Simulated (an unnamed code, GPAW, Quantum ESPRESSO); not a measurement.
# Bands by layer and vacuum level of the (001) face of ZrGeTe (12-atom slab), part 5 of 10

Aim: the bands that angle-resolved photoemission would see on the (001) face of ZrGeTe (12-atom slab), and the vacuum level.

From the literature, measured:
- Band energy, surface-state Dirac point at X-bar, binding energy below the Fermi level, approximate: 400 meV (ARPES; single crystal cleaved in situ, measured at 15-20 K; surface-state feature, needs a slab calculation; position relative to the Fermi level depends on sample doping). “Observation of Gapless Dirac Surface States in ZrGeTe”, 2017, arxiv:1711.08011.
- Spin–orbit splitting, Rashba momentum splitting of the floating surface state at X-bar along M-X-M: 0.015 A-1 (ARPES, second derivative of intensity; (001) surface of a vapor-transport-grown single crystal; 80 K; only a trace of splitting, seen in second-derivative ARPES intensity; compared in the paper with a calculated momentum offset of 0.0146 A-1). “Dirac Nodal Line and Rashba Splitting Surface States in Nonsymmorphic ZrGeTe”, 2019, arxiv:1912.07002.

unnamed code, Quantum ESPRESSO 7.5 and GPAW 26.7.0; DFT, LDA, plane-wave PAW, default files, scalar-relativistic (the session's first sound run).

So far, work function, upper face (eV): step 3 (relaxing the atoms, LDA) 4.96; step 4 (bands by layer, LDA) 4.84; step 5 (with spin–orbit coupling, LDA spin-orbit) 4.83.

**7. Quantum ESPRESSO: self-consistent run**

This step: DFT, LDA, plane waves, ultrasoft GBRV pseudopotentials, scalar-relativistic (Quantum ESPRESSO 7.5).

System of this step: ZrGeTe. The cell holds 12 atoms: 4 Te, 4 Zr and 4 Ge. Its edges and angles: a = 3.866 Å, b = 3.866 Å, c = 30.997 Å, α = 90.0°, β = 90.0°, γ = 90.0°. It derives from ZrGeTe. How the cell was made: stoichiometric; both faces alike. Regions: L1, 1 atom (1 Te); L2, 1 atom (1 Zr); L3, 2 atoms (2 Ge); mid, 2 atoms (2 Te); rest, 6 atoms (3 Zr, 2 Ge and 1 Te). Vacuum lies along c.

The main run's cell is run in Quantum ESPRESSO, with other potentials, to see which digits hang on the program.

Contents of scf.in:

```
&control
  calculation = 'scf'
  prefix = 'pes'
  outdir = './tmp'
  pseudo_dir = './pp'
  tprnfor = .true.
/
&system
  ibrav = 0
  nat = 12
  ntyp = 3
  ecutwfc = 40.0
  ecutrho = 200.0
  occupations = 'smearing'
  nbnd = 79
  smearing = 'fd'
  degauss = 0.00147
/
&electrons
  conv_thr = 7.2e-08
  mixing_beta = 0.3
  electron_maxstep = 120
  mixing_mode = 'local-TF'
/
ATOMIC_SPECIES
Te 127.6000 te_lda_v1.uspp.F.UPF
Zr 91.2240 zr_lda_v1.uspp.F.UPF
Ge 72.6300 ge_lda_v1.4.uspp.F.UPF
CELL_PARAMETERS angstrom
 3.866000000 0.000000000 0.000000000
 0.000000000 3.866000000 0.000000000
 0.000000000 0.000000000 30.996656000
ATOMIC_POSITIONS crystal
Te 0.500000000 1.000000000 0.743467710
Zr 1.000000000 0.500000000 0.704811961
Ge 0.500000000 0.500000000 0.637543358
Ge 1.000000000 1.000000000 0.637543358
Zr 0.500000000 1.000000000 0.569631673
Te 1.000000000 0.500000000 0.535509379
Te 0.500000000 1.000000000 0.464490621
Zr 1.000000000 0.500000000 0.430368327
Ge 0.500000000 0.500000000 0.362456642
Ge 1.000000000 1.000000000 0.362456642
Zr 0.500000000 1.000000000 0.295188039
Te 1.000000000 0.500000000 0.256532290
K_POINTS automatic
8 8 1 0 0 0
```

Run with:

```
$ OMP_NUM_THREADS=1 mpirun -n 4 pw.x -nk 4 -in scf.in > scf.out
```

The log of the run:

```text
Program PWSCF v.7.5 starts

     This program is part of the open-source Quantum ESPRESSO suite
     for quantum simulation of materials; please cite
         "P. Giannozzi et al., J. Phys.:Condens. Matter 21 395502 (2009);
         "P. Giannozzi et al., J. Phys.:Condens. Matter 29 465901 (2017);
         "P. Giannozzi et al., J. Chem. Phys. 152 154105 (2020);
          URL
     in publications or presentations arising from this work. More details at

     Parallel version (MPI & OpenMP), running on       4 processor cores
     Number of MPI processes:                 4
     Threads/MPI process:                     1

     MPI processes distributed on     1 nodes
     48261 MiB available memory on the printing compute node when the environment starts

     Current dimensions of program PWSCF are:
     Max number of different atomic species (ntypx) = 10
     Max number of k-points (npk) =  40000
     Max angular momentum in pseudopotentials (lmaxx) =  4
     Message from routine setup:
     using ibrav=0 with symmetry is DISCOURAGED, use correct ibrav instead

     K-points division:     npool     =       4
     Subspace diagonalization in iterative solution of the eigenvalue problem:
     a serial algorithm will be used

     G-vector sticks info
     --------------------
     sticks:   dense  smooth     PW     G-vecs:    dense   smooth      PW
     Sum         853     673    197               149475   106787   17437

     Using Slab Decomposition

     bravais-lattice index     =            0
     lattice parameter (alat)  =       7.3057  a.u.
     unit-cell volume          =    3126.3323 (a.u.)^3
     number of atoms/cell      =           12
     number of atomic types    =            3
     number of electrons       =       128.00
     number of Kohn-Sham states=           79
     kinetic-energy cutoff     =      40.0000  Ry
     charge density cutoff     =     200.0000  Ry
     scf convergence threshold =      7.2E-08
     mixing beta               =       0.3000
     number of iterations used =            8  local-TF  mixing
     Exchange-correlation=  SLA  PZ   NOGX NOGC
                           (   1   1   0   0   0   0   0)

     celldm(1)=   7.305681  celldm(2)=   0.000000  celldm(3)=   0.000000
     celldm(4)=   0.000000  celldm(5)=   0.000000  celldm(6)=   0.000000

     crystal axes: (cart. coord. in units of alat)
               a(1) = (   1.000000   0.000000   0.000000 )
               a(2) = (   0.000000   1.000000   0.000000 )
               a(3) = (   0.000000   0.000000   8.017759 )

     reciprocal axes: (cart. coord. in units 2 pi/alat)
               b(1) = (  1.000000  0.000000  0.000000 )
               b(2) = (  0.000000  1.000000  0.000000 )
               b(3) = (  0.000000  0.000000  0.124723 )

     PseudoPot. # 1 for Te read from file:
     ./pp/te_lda_v1.uspp.F.UPF
     Pseudo is Ultrasoft + core correction, Zval =  6.0
     Generated by new atomic code, or converted to UPF format
     Using radial grid of  891 points,  5 beta functions with:
                l(1) =   0
                l(2) =   0
                l(3) =   1
                l(4) =   1
                l(5) =   2
     Q(r) pseudized with  6 coefficients,  rinner =    1.800   1.800   1.800
                                                       1.800   1.800

     PseudoPot. # 2 for Zr read from file:
     ./pp/zr_lda_v1.uspp.F.UPF
     Pseudo is Ultrasoft + core correction, Zval = 12.0
     Generated by new atomic code, or converted to UPF format
     Using radial grid of  887 points,  6 beta functions with:
                l(1) =   0
                l(2) =   0
                l(3) =   1
                l(4) =   1
                l(5) =   2
                l(6) =   2
     Q(r) pseudized with  6 coefficients,  rinner =    1.200   1.200   1.200
                                                       1.200   1.200

     PseudoPot. # 3 for Ge read from file:
     ./pp/ge_lda_v1.4.uspp.F.UPF
     Pseudo is Ultrasoft + core correction, Zval = 14.0
     Generated by new atomic code, or converted to UPF format
     Using radial grid of  873 points,  6 beta functions with:
                l(1) =   0
                l(2) =   0
                l(3) =   1
                l(4) =   1
                l(5) =   2
                l(6) =   2
     Q(r) pseudized with  8 coefficients,  rinner =    1.400   1.400   1.400
                                                       1.400   1.400

     atomic species   valence    mass     pseudopotential
     Te                6.00   127.60000     Te( 1.00)
     Zr               12.00    91.22400     Zr( 1.00)
     Ge               14.00    72.63000     Ge( 1.00)

     16 Sym. Ops., with inversion, found ( 8 have fractional translation)

   Cartesian axes

     site n.     atom                  positions (alat units)
         1        Te     tau(   1) = (   0.5000000   1.0000000   5.9609449  )
         2        Zr     tau(   2) = (   1.0000000   0.5000000   5.6510124  )
         3        Ge     tau(   3) = (   0.5000000   0.5000000   5.1116689  )
         4        Ge     tau(   4) = (   1.0000000   1.0000000   5.1116689  )
         5        Zr     tau(   5) = (   0.5000000   1.0000000   4.5671694  )
         6        Te     tau(   6) = (   1.0000000   0.5000000   4.2935851  )
         7        Te     tau(   7) = (   0.5000000   1.0000000   3.7241738  )
         8        Zr     tau(   8) = (   1.0000000   0.5000000   3.4505895  )
         9        Ge     tau(   9) = (   0.5000000   0.5000000   2.9060900  )
        10        Ge     tau(  10) = (   1.0000000   1.0000000   2.9060900  )
        11        Zr     tau(  11) = (   0.5000000   1.0000000   2.3667465  )
        12        Te     tau(  12) = (   1.0000000   0.5000000   2.0568141  )

     number of k points=    15  Fermi-Dirac smearing, width (Ry)=  0.0015
                       cart. coord. in units 2pi/alat
        k(    1) = (   0.0000000   0.0000000   0.0000000), wk =   0.0312500
        k(    2) = (   0.0000000   0.1250000   0.0000000), wk =   0.1250000
        k(    3) = (   0.0000000   0.2500000   0.0000000), wk =   0.1250000
        k(    4) = (   0.0000000   0.3750000   0.0000000), wk =   0.1250000
        k(    5) = (   0.0000000  -0.5000000   0.0000000), wk =   0.0625000
        k(    6) = (   0.1250000   0.1250000   0.0000000), wk =   0.1250000
        k(    7) = (   0.1250000   0.2500000   0.0000000), wk =   0.2500000
        k(    8) = (   0.1250000   0.3750000   0.0000000), wk =   0.2500000
        k(    9) = (   0.1250000  -0.5000000   0.0000000), wk =   0.1250000
[...]
iteration # 12     ecut=    40.00 Ry     beta= 0.30
     Davidson diagonalization with overlap
     ethr =  2.26E-07,  avg # of iterations =  1.5

     negative rho (up, down):  2.430E-01 0.000E+00

     total energy              =   -1356.41015569 Ry
     estimated scf accuracy    <       0.00011675 Ry

     iteration # 13     ecut=    40.00 Ry     beta= 0.30
     Davidson diagonalization with overlap
     ethr =  9.12E-08,  avg # of iterations =  3.3

     negative rho (up, down):  2.431E-01 0.000E+00

     total energy              =   -1356.41017771 Ry
     estimated scf accuracy    <       0.00000669 Ry

     iteration # 14     ecut=    40.00 Ry     beta= 0.30
     Davidson diagonalization with overlap
     ethr =  5.23E-09,  avg # of iterations =  3.9

     negative rho (up, down):  2.431E-01 0.000E+00

     total energy              =   -1356.41017716 Ry
     estimated scf accuracy    <       0.00000478 Ry

     iteration # 15     ecut=    40.00 Ry     beta= 0.30
     Davidson diagonalization with overlap
     ethr =  3.73E-09,  avg # of iterations =  2.5

     negative rho (up, down):  2.432E-01 0.000E+00

     total energy              =   -1356.41017790 Ry
     estimated scf accuracy    <       0.00000023 Ry

     iteration # 16     ecut=    40.00 Ry     beta= 0.30
     Davidson diagonalization with overlap
     ethr =  1.79E-10,  avg # of iterations =  3.6

     negative rho (up, down):  2.432E-01 0.000E+00

     End of self-consistent calculation

          k = 0.0000 0.0000 0.0000 ( 13501 PWs)   bands (ev):

   -44.7790 -44.7790 -44.7476 -44.7474 -22.8982 -22.8981 -22.8505 -22.8498
   -22.8498 -22.8486 -22.8486 -22.8396 -22.8299 -22.8299 -22.8299 -22.8299
   -19.9783 -19.9783 -19.8913 -19.8913 -19.8070 -19.8070 -19.7924 -19.7924
   -19.7924 -19.7924 -19.7516 -19.7516 -19.7305 -19.7305 -19.7305 -19.7305
   -19.6930 -19.6930 -19.6765 -19.6765  -8.8544  -7.7146  -7.5089  -7.2507
    -6.4994  -6.2753  -0.9923   0.0125   0.0223   0.0791   0.6847   1.5069
     1.5069   1.8336   1.8778   1.8778   1.9961   1.9961   2.3685   2.4564
     2.8908   3.1123   3.1123   3.1385   3.1385   3.4756   3.4756   4.0666
     4.5291   4.7153   4.7722   5.5339   5.5996   5.8468   5.8476   6.1256
     6.1256   6.1900   6.1900   6.1977   6.3407   7.4890   8.5318

          k = 0.0000 0.1250 0.0000 ( 13453 PWs)   bands (ev):

   -44.7783 -44.7783 -44.7469 -44.7467 -22.8966 -22.8965 -22.8660 -22.8658
   -22.8480 -22.8479 -22.8468 -22.8449 -22.8443 -22.8381 -22.8283 -22.8283
   -19.9676 -19.9676 -19.8853 -19.8853 -19.8019 -19.8019 -19.7901 -19.7901
   -19.7900 -19.7900 -19.7562 -19.7562 -19.7329 -19.7329 -19.7329 -19.7329
   -19.6965 -19.6965 -19.6888 -19.6888  -8.7213  -7.5786  -7.3862  -7.1628
    -6.4022  -6.2110  -0.9235  -0.7706  -0.6944  -0.1129   0.7541   0.9239
     1.5431   1.9991   2.0111   2.0191   2.0683   2.0859   2.1105   2.4963
[...]
6.0863   6.3381   6.4049   6.5838   6.6588   7.2548   7.8174

          k = 0.0000 0.2500 0.0000 ( 13369 PWs)   bands (ev):

[...]
6.2358   6.3004   6.6972   6.8191   6.9638   7.1332   7.2758

          k = 0.0000 0.3750 0.0000 ( 13320 PWs)   bands (ev):

[...]
6.7096   6.7186   6.9202   6.9722   7.1654   7.2382   7.3303

          k = 0.0000-0.5000 0.0000 ( 13306 PWs)   bands (ev):

[...]
6.7417   6.7417   6.8458   6.8460   7.2076   7.2217   7.2217

          k = 0.1250 0.1250 0.0000 ( 13397 PWs)   bands (ev):

[...]
6.2314   6.2784   6.2788   6.6796   6.7504   7.1154   7.6014

          k = 0.1250 0.2500 0.0000 ( 13379 PWs)   bands (ev):

[...]
6.4559   6.7089   6.7289   6.9263   6.9346   7.1501   7.3622

          k = 0.1250 0.3750 0.0000 ( 13333 PWs)   bands (ev):

[...]
6.5106   6.6384   6.7331   6.9217   7.2712   7.3406   7.7047

          k = 0.1250-0.5000 0.0000 ( 13362 PWs)   bands (ev):

[...]
6.7798   6.7798   6.8770   6.8770   7.0867   7.0867   7.5312

          k = 0.2500 0.2500 0.0000 ( 13344 PWs)   bands (ev):

[...]
6.8265   7.1265   7.2051   7.2461   7.2508   7.2904   7.4050

          k = 0.2500 0.3750 0.0000 ( 13327 PWs)   bands (ev):

[...]
6.8529   6.9251   7.1390   7.1644   7.3248   7.4573   8.0162

          k = 0.2500-0.5000 0.0000 ( 13358 PWs)   bands (ev):

[...]
6.8444   6.8444   7.0034   7.0034   7.2981   7.2981   8.0922

          k = 0.3750 0.3750 0.0000 ( 13326 PWs)   bands (ev):

[...]
6.9165   7.0017   7.5498   7.6384   7.7034   7.9994   8.0526

          k = 0.3750-0.5000 0.0000 ( 13336 PWs)   bands (ev):

[...]
7.1701   7.1701   7.2076   7.2076   7.8007   7.8008   8.3016

          k =-0.5000-0.5000 0.0000 ( 13308 PWs)   bands (ev):

[...]
-22.9115 -22.9115 -22.9115 -22.9115 -22.8764 -22.8764 -22.8223 -22.8223
   -19.8857 -19.8857 -19.8857 -19.8857 -19.8117 -19.8117 -19.8117 -19.8117
   -19.7971 -19.7971 -19.7957 -19.7957 -19.7268 -19.7268 -19.7260 -19.7260
   -19.6910 -19.6910 -19.6910 -19.6910  -6.9853  -6.9853  -6.2242  -6.2242
    -3.4769  -3.4769  -3.4766  -3.4766  -1.1001  -1.1001  -0.7321  -0.7321
    -0.5031  -0.5031   0.5457   0.5457   0.5457   0.5457   1.1264   1.1264
     1.4008   1.4008   2.5176   2.5176   2.6112   2.6112   2.6258   2.6258
     5.8492   5.8492   6.7360   6.7360   6.8658   6.8658   6.9657   6.9657
     7.3095   7.3095   7.4520   7.4520   7.9894   7.9906   8.0463

     the Fermi energy is     4.5149 ev

!    total energy              =   -1356.41017790 Ry
     estimated scf accuracy    <       0.00000007 Ry
     smearing contrib. (-TS)   =      -0.00042465 Ry
     internal energy E=F+TS    =   -1356.40975325 Ry

     The total energy is F=E-TS. E is the sum of the following terms:
     one-electron contribution =   -9292.31561883 Ry
     hartree contribution      =    4700.64344889 Ry
     xc contribution           =    -358.10794057 Ry
     ewald contribution        =    3593.37035726 Ry

     convergence has been achieved in  16 iterations

     negative rho (up, down):  2.432E-01 0.000E+00

     Forces acting on atoms (cartesian axes, Ry/au):

     atom    1 type  1   force =     0.00000000    0.00000000    0.00046294
     atom    2 type  2   force =     0.00000000    0.00000000    0.00041259
     atom    3 type  3   force =     0.00000000    0.00000000   -0.00033133
     atom    4 type  3   force =     0.00000000    0.00000000   -0.00033133
     atom    5 type  2   force =     0.00000000    0.00000000    0.00096365
     atom    6 type  1   force =     0.00000000    0.00000000   -0.02075555
     atom    7 type  1   force =     0.00000000    0.00000000    0.02075555
     atom    8 type  2   force =     0.00000000    0.00000000   -0.00096365
     atom    9 type  3   force =     0.00000000    0.00000000    0.00033133
     atom   10 type  3   force =     0.00000000    0.00000000    0.00033133
     atom   11 type  2   force =     0.00000000    0.00000000   -0.00041259
     atom   12 type  1   force =     0.00000000    0.00000000   -0.00046294

     Total force =     0.029405     Total SCF correction =     0.000811

     XML data file, charge density, pseudopotentials, collected wavefunctions

     Called by init_run:

     Called by electrons:

     Called by c_bands:

     Called by *egterg:

     Called by h_psi:

     General routines

     Parallel routines

=------------------------------------------------------------------------------=
   JOB DONE.
=------------------------------------------------------------------------------=
```

This step gave:

```yaml
free_energy: -18454.9006 eV
fermi_energy: 4.515 eV
```

**8. Quantum ESPRESSO: planar potential**

pp.x writes the bare plus Hartree potential and average.x takes its planar mean, whose flat part in the vacuum is the vacuum level.

Contents of pp.in:

```
&inputpp
  prefix = 'pes'
  outdir = './tmp'
  filplot = 'v.dat'
  plot_num = 11
/
```

Contents of average.in:

```
1
v.dat
1.0
400
3
3.779
```

Run with:

```
$ OMP_NUM_THREADS=1 pp.x -in pp.in > pp.out
$ OMP_NUM_THREADS=1 average.x < average.in > average.out
```

The log of the run:

```text
[banner, memory and clock lines left out]
Program POST-PROC v.7.5 starts

          URL

     ./tmp/pes.save/

     IMPORTANT: XC functional enforced from input :
     Exchange-correlation= PZ
                           (   1   1   0   0   0   0   0)
     Any further DFT definition will be discarded
     Please, verify this is what you really want

     G-vector sticks info

     negative rho (up, down):  2.432E-01 0.000E+00

     Calling punch_plot, plot_num =  11
     Writing data to file  v.dat
     Message from routine chdens:
     namelist plot not found or invalid, exiting
```

This step gave:

| Item | Value |
| --- | --- |
| work function, upper face | 4.845 eV |
| work function, lower face | 4.845 eV |

The planar mean, electrostatic potential oscillates, so the rows of the table below give means over windows of 2.17 Å about each position, cut where the curve ends. Its maxima inside the range that stand out by 2 % of the span (Å: eV): 7.9: 14.9, 10.2: -0.913, 12.3: -0.894, 14.5: 14.0, 16.5: 14.0, 18.7: -0.894, 20.8: -0.913, 23.1: 14.9. Its minima: 7.1: 1.67, 9.1: -16.2, 11.2: -12.4, 13.4: -17.1, 15.6: -0.0242, 17.6: -17.1, 19.8: -12.4, 21.9: -16.2, 23.9: 1.67.

From the Fermi level. The planar mean, electrostatic potential by z; means over each step:

```csv
z (Å),"planar mean, electrostatic potential (eV)"
1.08,4.85
3.25,4.84
5.42,4.69
7.59,6.34
9.77,-7.97
11.93,-7.08
14.11,-0.0681
16.27,4.37
18.45,-8.08
20.62,-7.27
22.79,1.53
24.95,4.07
27.12,4.84
29.30,4.85
```

(Continued in part 6 of 10.)

[Logs are printed without paths, hosts, clocks, repeated set-up lines and the standing remarks that a program may print on its own settings, such as how far it seeks lower states.]

[Hosts, paths, dates, database ids (printed as entryN), source tags and the programs' standing remarks are cut or masked in the printed files.]

[Maps of the electrostatic potential energy from the unnamed code leave out the sawtooth potential of an applied field or a dipole correction, so their vacuum need not be flat; work functions include it.]
